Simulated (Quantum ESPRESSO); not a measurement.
# Near-edge structure at the Sn K edge of SnP (Fm-3m)

Aim: the near-edge shape at the Sn K edge of SnP (Fm-3m), and what the core hole does to it.

Main program and level: Quantum ESPRESSO 7.5; X-ray absorption near-edge structure, plane-wave PAW LDA, one-electron final states by a Lanczos continued fraction.

Report form: the programs' logs are mostly left out.

## (1) Set-up

It takes space group Fm-3m (No. 225, cubic). The conventional cell has a = 5.559 Å, b = 5.559 Å, c = 5.559 Å, α = 90.00°, β = 90.00°, γ = 90.00°. Nearest to Sn lie 6 P at 2.78 Å. Nearest to P lie 6 Sn at 2.78 Å. Farther neighbours are not listed.

## (2) The field without a hole

A plain self-consistent run shows whether there is a gap, which decides the set-up of the core-hole run.

The input, scf.in:

```
&control
   calculation='scf', prefix='x', pseudo_dir='../pp', outdir='tmp', tprnfor=.true.
/
&system
   ibrav=0, nat=2, ntyp=2, nbnd=14
   ecutwfc=47, ecutrho=280
   occupations='smearing', smearing='mv', degauss=0.015
/
&electrons
   conv_thr=2.0e-08, electron_maxstep=120
   mixing_beta=0.5
/
ATOMIC_SPECIES
Sn3 1.0 Sn.lda-dn-kjpaw.UPF
P 1.0 P.lda-nl-kjpaw.UPF
CELL_PARAMETERS angstrom
  0.00000000 2.77933635 2.77933635
  2.77933635 0.00000000 2.77933635
  2.77933635 2.77933635 0.00000000
ATOMIC_POSITIONS crystal
Sn3  0.50000000 0.50000000 0.50000000
P    0.00000000 0.00000000 0.00000000
K_POINTS automatic
8 8 8 0 0 0
```

The input, Sn.lda-dn-kjpaw.ld1.in:

```
&input
   title='Sn', zed=50., rel=1, iswitch=3, dft='PZ',
   config='[Kr] 5s2 5p2 4d10'
/
&inputp
   file_pseudopw='Sn.lda-dn-kjpaw.UPF', author='',
   lpaw=.true.,
   pseudotype=3,
   lloc=-1,
   rcloc=1.9,
   which_augfun='PSQ',
   rmatch_augfun_nc=.true.,
   nlcc=.true.,
   new_core_ps=.true.,
   rcore=1.2,
   tm=.true.,
   lgipaw_reconstruction=.true., use_paw_as_gipaw=.true.
/
6
5S  1  0  2.00  0.00  1.80  2.00  0.0
5S  1  0  0.00  3.00  1.80  2.00  0.0
5P  2  1  2.00  0.00  2.00  2.30  0.0
5P  2  1  0.00  6.00  2.00  2.30  0.0
4D  3  2 10.00  0.00  1.30  1.60  0.0
4D  3  2  0.00  4.50  1.30  1.60  0.0
```

The input, P.lda-nl-kjpaw.ld1.in:

```
&input
   title='P', zed=15., rel=1, iswitch=3, dft='PZ',
   config='[Ne] 3s2 3p3 3d-1'
/
&inputp
   file_pseudopw='P.lda-nl-kjpaw.UPF', author='',
   lpaw=.true.,
   pseudotype=3,
   lloc=2,
   which_augfun='PSQ',
   rmatch_augfun_nc=.true.,
   nlcc=.true.,
   new_core_ps=.true.,
   rcore=1.5,
   tm=.true.,
   lgipaw_reconstruction=.true., use_paw_as_gipaw=.true.
/
5
3S  1  0  2.00  0.00  1.50  1.80  0.0
3S  1  0  0.00  6.00  1.50  1.80  0.0
3P  2  1  3.00  0.00  1.50  1.80  0.0
3P  2  1  0.00  3.00  1.50  1.80  0.0
3D  3  2  0.00  1.50  1.70  1.70  0.0
```

The run is started by

```bash
$ OMP_NUM_THREADS=1 mpirun --oversubscribe --bind-to none -np 4 pw.x -nk 4 -in scf.in > scf.out
```

Wall time 3.9 s (4 MPI ranks of Intel Xeon Platinum 8488C (Sapphire Rapids), shared host); peak memory 0.08 GiB; 15 s of CPU time.

Absorbing atoms carry a label of their own (element plus a letter or digit), as the spectrum program needs them as separate species.

The mesh shows no gap, so the system is treated as a metal and the core electron is put at the Fermi level (neutral cell).

## (3) Spectrum without a core hole, Sn atom 1

Without a hole the spectrum is the empty density of states of the right symmetry on the absorber, weighted by matrix elements. It needs only the small cell and serves as the baseline.

The absorber has 6 P at 2.78 Å (octahedral, site symmetry m-3m).

The input, xspectra.in:

```
&input_xspectra
   calculation='xanes_dipole', edge='K'
   prefix='x', outdir='tmp', xiabs=1, xe0=9.987
   xonly_plot=.false., x_save_file='xanes.sav'
   xniter=3000, xcheck_conv=20, xerror=0.005
   xcoordcrys=.false., xepsilon(1)=1, xepsilon(2)=0, xepsilon(3)=0
/
&plot
   xnepoint=501, xemin=-10, xemax=70, terminator=.true., cut_occ_states=.true.
   xgamma=0.4
/
&pseudos
   filecore='../Sn.wfc'
/
&cut_occ
   cut_desmooth=0.1, cut_stepl=0.05, cut_stepu=0.05, cut_ierror=1e-5
/
7 7 7 0 0 0
```

The run is started by

```bash
$ OMP_NUM_THREADS=1 mpirun --oversubscribe --bind-to none -np 4 xspectra.x -nk 4 -in xspectra.in > xspectra.out
```

The job ended after 20 s (4 MPI ranks; peak memory 0.08 GiB; 79 s of CPU time).

The core hole lives too briefly for so narrow a line (tabulated full width 8.5 eV). The run keeps xgamma small, and the tables are broadened afterwards: Lorentzian half width 4.25 eV (not a setting of the program: the run's 0.4 eV curve was folded afterwards with a further Lorentzian).

The Sn K spectrum, Sn atom 1, no core hole (energy from the energy zero of the input (xe0, at the border of filled and empty states); intensity scaled to a mean of 1 over the first 20 eV; folded afterwards to Lorentzian half width 4.25 eV; the points at xe0, where the cut of filled states can leave a spike, are interpolated):

```
E (eV)  intensity
  -2.0       0.43
  -1.5       0.47
  -1.0       0.52
  -0.5       0.57
   0.0       0.62
   0.5       0.68
   1.0       0.73
   1.5       0.79
   2.0       0.84
   2.5       0.89
   3.0       0.93
   3.5       0.97
   4.0       1.00
   4.5       1.03
   5.0       1.05
   5.5       1.07
   6.0       1.08
   6.5       1.09
   7.0       1.10
   7.5       1.10
   8.0       1.09
   8.5       1.09
   9.0       1.08
   9.5       1.07
  10.0       1.06
  10.5       1.05
  11.0       1.04
  11.5       1.03
  12.0       1.03
  12.5       1.02
  13.0       1.02
  13.5       1.01
  14.0       1.01
  14.5       1.01
  15.0       1.02
  15.5       1.02
  16.0       1.02
  16.5       1.03
  17.0       1.03
  17.5       1.03
  18.0       1.03
  18.5       1.03
  19.0       1.02
  19.5       1.01
  20.0       1.00
  20.5       0.99
  21.0       0.98
  21.5       0.97
  22.0       0.96
  22.5       0.95
  23.0       0.94
  23.5       0.94
  24.0       0.94
  24.5       0.95
  25.0       0.95
  25.5       0.96
  26.0       0.97
  26.5       0.99
  27.0       1.00
  27.5       1.01
  28.0       1.02
  28.5       1.03
  29.0       1.04
  29.5       1.04
  30.0       1.05
  30.5       1.05
  31.0       1.05
  31.5       1.06
  32.0       1.06
```

Main maxima below 30 eV (height): 7.3 eV (1.10) and 17.5 eV (1.03). A K edge sees empty p states on the absorber.

## (4) Supercell without a hole, the energy reference

The photon energy needs a difference of total energies, so the cell and mesh of the coming hole run are first run without a hole.

The input, scf.in:

```
&control
   calculation='scf', prefix='x', pseudo_dir='../pp', outdir='tmp', tprnfor=.true.
/
&system
   ibrav=0, nat=8, ntyp=2, nbnd=47
   ecutwfc=47, ecutrho=280
   occupations='smearing', smearing='mv', degauss=0.015
/
&electrons
   conv_thr=8.0e-08, electron_maxstep=120
   mixing_beta=0.5
/
ATOMIC_SPECIES
Sn 1.0 Sn.lda-dn-kjpaw.UPF
P 1.0 P.lda-nl-kjpaw.UPF
CELL_PARAMETERS angstrom
  0.00000000 0.00000000 5.55867269
  5.55867269 0.00000000 0.00000000
  0.00000000 5.55867269 0.00000000
ATOMIC_POSITIONS crystal
Sn   0.50000000 0.50000000 0.50000000
Sn   0.50000000 0.00000000 0.00000000
Sn   0.00000000 0.00000000 0.50000000
Sn   0.00000000 0.50000000 0.00000000
P    0.00000000 0.00000000 0.00000000
P    0.00000000 0.50000000 0.50000000
P    0.50000000 0.50000000 0.00000000
P    0.50000000 0.00000000 0.50000000
K_POINTS automatic
5 5 5 0 0 0
```

The run is started by

```bash
$ OMP_NUM_THREADS=1 mpirun --oversubscribe --bind-to none -np 4 pw.x -nk 4 -in scf.in > scf.out
```

Elapsed: 15 s, on 4 MPI ranks; peak memory 0.21 GiB.

Reference energy: -708914.855 eV with the cores included.

## (5) The atom with a core hole

The frozen core must hold the hole, so the absorber gets a data set of its own.

The input, Sn.lda-dn-kjpaw-1sch.ld1.in:

```
&input
   title='Sn', zed=50., rel=1, iswitch=3, dft='PZ',
   config='1s1 2s2 2p6 3s2 3p6 3d10 4s2 4p6 5s2 5p3 4d10'
/
&inputp
   file_pseudopw='Sn.lda-dn-kjpaw-1sch.UPF', author='',
   lpaw=.true.,
   pseudotype=3,
   lloc=-1,
   rcloc=1.9,
   which_augfun='PSQ',
   rmatch_augfun_nc=.true.,
   nlcc=.true.,
   new_core_ps=.true.,
   rcore=1.2,
   tm=.true.,
   zval=15,
   lgipaw_reconstruction=.true., use_paw_as_gipaw=.true.
/
6
5S  1  0  2.00  0.00  1.80  2.00  0.0
5S  1  0  0.00  3.00  1.80  2.00  0.0
5P  2  1  3.00  0.00  2.00  2.30  0.0
5P  2  1  0.00  6.00  2.00  2.30  0.0
4D  3  2  10.00  0.00  1.30  1.60  0.0
4D  3  2  0.00  4.50  1.30  1.60  0.0
```

The run is started by

```bash
$ ld1.x < Sn.lda-dn-kjpaw-1sch.ld1.in > Sn.lda-dn-kjpaw-1sch.ld1.out
```

Elapsed: 0.95 s, on 1 MPI rank; peak memory 0.13 GiB.

Removing the core electron and adding it to the valence shell costs the free atom 29290.9 eV.

## (6) Supercell with XCH, Sn atom 1

The holes are 5.6 Å apart. The excited electron is kept in the cell, where it fills the lowest empty states and screens the hole.

scf.in: that of step 4 with these lines changed.

```diff
@@ -4,3 +4,3 @@
 &system
-   ibrav=0, nat=8, ntyp=2, nbnd=47
+   ibrav=0, nat=8, ntyp=3, nbnd=48
    ecutwfc=47, ecutrho=280
@@ -13,2 +13,3 @@
 ATOMIC_SPECIES
+Sn0 1.0 Sn.lda-dn-kjpaw-1sch.UPF
 Sn 1.0 Sn.lda-dn-kjpaw.UPF
@@ -20,3 +21,3 @@
 ATOMIC_POSITIONS crystal
-Sn   0.50000000 0.50000000 0.50000000
+Sn0  0.50000000 0.50000000 0.50000000
 Sn   0.50000000 0.00000000 0.00000000
```

The run is started by

```bash
$ OMP_NUM_THREADS=1 mpirun --oversubscribe --bind-to none -np 4 pw.x -nk 4 -in scf.in > scf.out
```

Run time: 17 s. Hardware: 4 MPI ranks; peak memory 0.21 GiB; 67 s of CPU time.

Energy with the hole: -679623.954 eV, cores included.

## (7) Spectrum with XCH, Sn atom 1

The Lanczos recursion gives the spectrum without computing empty bands; each polarisation needs a run of its own on the full k mesh. xe0 is set between filled and empty states, and states below it are cut, here at the Fermi level, which holds the excited electron. The file of filecore holds the core orbital, taken from the hole-free data set.

xspectra.in: that of step 3 with these lines changed.

```diff
@@ -2,3 +2,3 @@
    calculation='xanes_dipole', edge='K'
-   prefix='x', outdir='tmp', xiabs=1, xe0=9.987
+   prefix='x', outdir='tmp', xiabs=1, xe0=10.296
    xonly_plot=.false., x_save_file='xanes.sav'
@@ -17,2 +17,2 @@
 /
-7 7 7 0 0 0
+4 4 4 0 0 0
```

The run is started by

```bash
$ OMP_NUM_THREADS=1 mpirun --oversubscribe --bind-to none -np 4 xspectra.x -nk 4 -in xspectra.in > xspectra.out
```

Run time: 31 s. Hardware: 4 MPI ranks; peak memory 0.15 GiB; 2 min of CPU time.

The Sn K spectrum, Sn atom 1, excited-electron core hole (neutral cell) (energy from the energy zero of the input (xe0, at the border of filled and empty states); intensity scaled to a mean of 1 over the first 20 eV; folded afterwards to Lorentzian half width 4.25 eV; the points at xe0, where the cut of filled states can leave a spike, are interpolated):

```
E (eV)  intensity
  -2.0       0.47
  -1.5       0.52
  -1.0       0.57
  -0.5       0.63
   0.0       0.69
   0.5       0.75
   1.0       0.81
   1.5       0.87
   2.0       0.93
   2.5       0.98
   3.0       1.02
   3.5       1.05
   4.0       1.08
   4.5       1.09
   5.0       1.10
   5.5       1.10
   6.0       1.10
   6.5       1.09
   7.0       1.07
   7.5       1.06
   8.0       1.04
   8.5       1.03
   9.0       1.02
   9.5       1.01
  10.0       1.00
  10.5       1.00
  11.0       1.00
  11.5       1.00
  12.0       0.99
  12.5       0.99
  13.0       1.00
  13.5       1.00
  14.0       1.00
  14.5       1.00
  15.0       1.00
  15.5       1.01
  16.0       1.01
  16.5       1.01
  17.0       1.01
  17.5       1.00
  18.0       1.00
  18.5       0.99
  19.0       0.98
  19.5       0.97
  20.0       0.96
  20.5       0.95
  21.0       0.95
  21.5       0.94
  22.0       0.94
  22.5       0.94
  23.0       0.94
  23.5       0.95
  24.0       0.96
  24.5       0.97
  25.0       0.98
  25.5       1.00
  26.0       1.01
  26.5       1.03
  27.0       1.04
  27.5       1.05
  28.0       1.06
  28.5       1.07
  29.0       1.07
  29.5       1.08
  30.0       1.09
  30.5       1.09
  31.0       1.10
  31.5       1.10
  32.0       1.11
```

Main maxima below 30 eV (height): 5.4 eV (1.10). 

## (8) Spectrum with XCH, other settings, Sn atom 1

A test of how far the spectrum depends on this setting.

Changed against the first core-hole run: k mesh from sound to coarse.

xspectra.in: that of step 7 with these lines changed.

```diff
@@ -17,2 +17,2 @@
 /
-4 4 4 0 0 0
+3 3 3 0 0 0
```

The job ended after 15 s (4 MPI ranks; peak memory 0.15 GiB; 60 s of CPU time).

These settings depart from the first run's and aren't meant as converged.

The scaled spectrum changes by 3 % r.m.s. The highest intensity below 24 eV goes from 5.4 eV (1.10) to 5.2 eV (1.11).

```
E (eV)  first run  this run
  -2.0       0.47      0.53
  -0.5       0.63      0.71
   1.0       0.81      0.89
   2.5       0.98      1.02
   4.0       1.08      1.09
   5.5       1.10      1.11
   7.0       1.07      1.08
   8.5       1.03      1.02
  10.0       1.00      0.99
  11.5       1.00      0.97
  13.0       1.00      0.98
  14.5       1.00      0.99
  16.0       1.01      0.99
  17.5       1.00      0.98
  19.0       0.98      0.95
  20.5       0.95      0.93
  22.0       0.94      0.92
  23.5       0.95      0.94
  25.0       0.98      0.97
  26.5       1.03      0.99
  28.0       1.06      1.02
  29.5       1.08      1.05
  31.0       1.10      1.08
```

## (9) Supercell with FCH, Sn atom 1

The holes are 5.6 Å apart. The excited electron is left out and a uniform background balances the charge.

Changed against the first core-hole run: core hole to FCH.

scf.in: that of step 6 with these lines changed.

```diff
@@ -4,5 +4,6 @@
 &system
-   ibrav=0, nat=8, ntyp=3, nbnd=48
+   ibrav=0, nat=8, ntyp=3, nbnd=47
    ecutwfc=47, ecutrho=280
    occupations='smearing', smearing='mv', degauss=0.015
+   tot_charge=1
 /
```

The run is started by

```bash
$ OMP_NUM_THREADS=1 mpirun --oversubscribe --bind-to none -np 4 pw.x -nk 4 -in scf.in > scf.out
```

Elapsed: 17 s, on 4 MPI ranks; peak memory 0.21 GiB; 67 s of CPU time.

Energy with the hole: -679634.136 eV, cores included.

## (10) Spectrum with FCH, Sn atom 1

Changed against the first core-hole run: core hole to FCH.

xspectra.in: that of step 8 with these lines changed.

```diff
@@ -2,3 +2,3 @@
    calculation='xanes_dipole', edge='K'
-   prefix='x', outdir='tmp', xiabs=1, xe0=10.296
+   prefix='x', outdir='tmp', xiabs=1, xe0=10.0182
    xonly_plot=.false., x_save_file='xanes.sav'
@@ -17,2 +17,2 @@
 /
-3 3 3 0 0 0
+4 4 4 0 0 0
```

The run is started by

```bash
$ OMP_NUM_THREADS=1 mpirun --oversubscribe --bind-to none -np 4 xspectra.x -nk 4 -in xspectra.in > xspectra.out
```

The job ended after 30 s (4 MPI ranks; peak memory 0.15 GiB; 2 min of CPU time).

```
E (eV)  first run  this run
  -2.0       0.47      0.50
  -1.0       0.57      0.61
   0.0       0.69      0.72
   1.0       0.81      0.84
   2.0       0.93      0.95
   3.0       1.02      1.03
   4.0       1.08      1.09
   5.0       1.10      1.11
   6.0       1.10      1.11
   7.0       1.07      1.09
   8.0       1.04      1.05
   9.0       1.02      1.02
  10.0       1.00      1.00
  11.0       1.00      0.99
  12.0       0.99      0.98
  13.0       1.00      0.98
  14.0       1.00      0.98
  15.0       1.00      0.99
  16.0       1.01      0.99
  17.0       1.01      0.99
  18.0       1.00      0.98
  19.0       0.98      0.97
  20.0       0.96      0.95
  21.0       0.95      0.93
  22.0       0.94      0.92
  23.0       0.94      0.92
  24.0       0.96      0.93
  25.0       0.98      0.95
  26.0       1.01      0.98
  27.0       1.04      1.01
  28.0       1.06      1.03
  29.0       1.07      1.05
  30.0       1.09      1.06
  31.0       1.10      1.07
  32.0       1.11      1.08
```

The scaled spectrum changes by 2 % r.m.s. The highest intensity below 24 eV stays at 5.4 eV.

The photon energy of the zero moves by -0.16 eV.

## (11) Reference energy of the cell

The cell and mesh change for the next run, so it gets a reference energy of its own.

The input, scf.in:

```
&control
   calculation='scf', prefix='x', pseudo_dir='../pp', outdir='tmp', tprnfor=.true.
/
&system
   ibrav=0, nat=2, ntyp=2, nbnd=14
   ecutwfc=47, ecutrho=280
   occupations='smearing', smearing='mv', degauss=0.015
/
&electrons
   conv_thr=2.0e-08, electron_maxstep=120
   mixing_beta=0.5
/
ATOMIC_SPECIES
Sn 1.0 Sn.lda-dn-kjpaw.UPF
P 1.0 P.lda-nl-kjpaw.UPF
CELL_PARAMETERS angstrom
  0.00000000 2.77933635 2.77933635
  2.77933635 0.00000000 2.77933635
  2.77933635 2.77933635 0.00000000
ATOMIC_POSITIONS crystal
Sn   0.50000000 0.50000000 0.50000000
P    0.00000000 0.00000000 0.00000000
K_POINTS automatic
8 8 8 0 0 0
```

The run is started by

```bash
$ OMP_NUM_THREADS=1 mpirun --oversubscribe --bind-to none -np 4 pw.x -nk 4 -in scf.in > scf.out
```

It took 4 s on 4 MPI ranks; peak memory 0.08 GiB; 15 s of CPU time.

## (12) Cell with XCH, Sn atom 1

A smaller cell brings the holes closer; here they are 3.9 Å apart.

Changed against the first core-hole run: supercell atoms from 8 to 2.

scf.in: that of step 11 with these lines changed.

```diff
@@ -13,3 +13,3 @@
 ATOMIC_SPECIES
-Sn 1.0 Sn.lda-dn-kjpaw.UPF
+Sn0 1.0 Sn.lda-dn-kjpaw-1sch.UPF
 P 1.0 P.lda-nl-kjpaw.UPF
@@ -20,3 +20,3 @@
 ATOMIC_POSITIONS crystal
-Sn   0.50000000 0.50000000 0.50000000
+Sn0  0.50000000 0.50000000 0.50000000
 P    0.00000000 0.00000000 0.00000000
```

The job ended after 3.9 s (4 MPI ranks; peak memory 0.08 GiB).

(Continued in part 2 of 2.)

[Logs are printed without paths, hosts, clocks, repeated set-up lines and the standing remarks that a program may print on its own settings, such as how far it seeks lower states.]

[Hosts, paths, dates, database ids (printed as entryN), source tags and the programs' standing remarks are cut or masked in the printed files.]

[Lists of maxima count a maximum above −3 eV only where it reaches 4 % of the highest in the window and stands out from its surroundings by 2 % of it (1.5 % where it reaches 55 %); shoulders and weaker maxima are passed over, and of the rest the first, up to two pre-edge ones and the few strongest are named.]
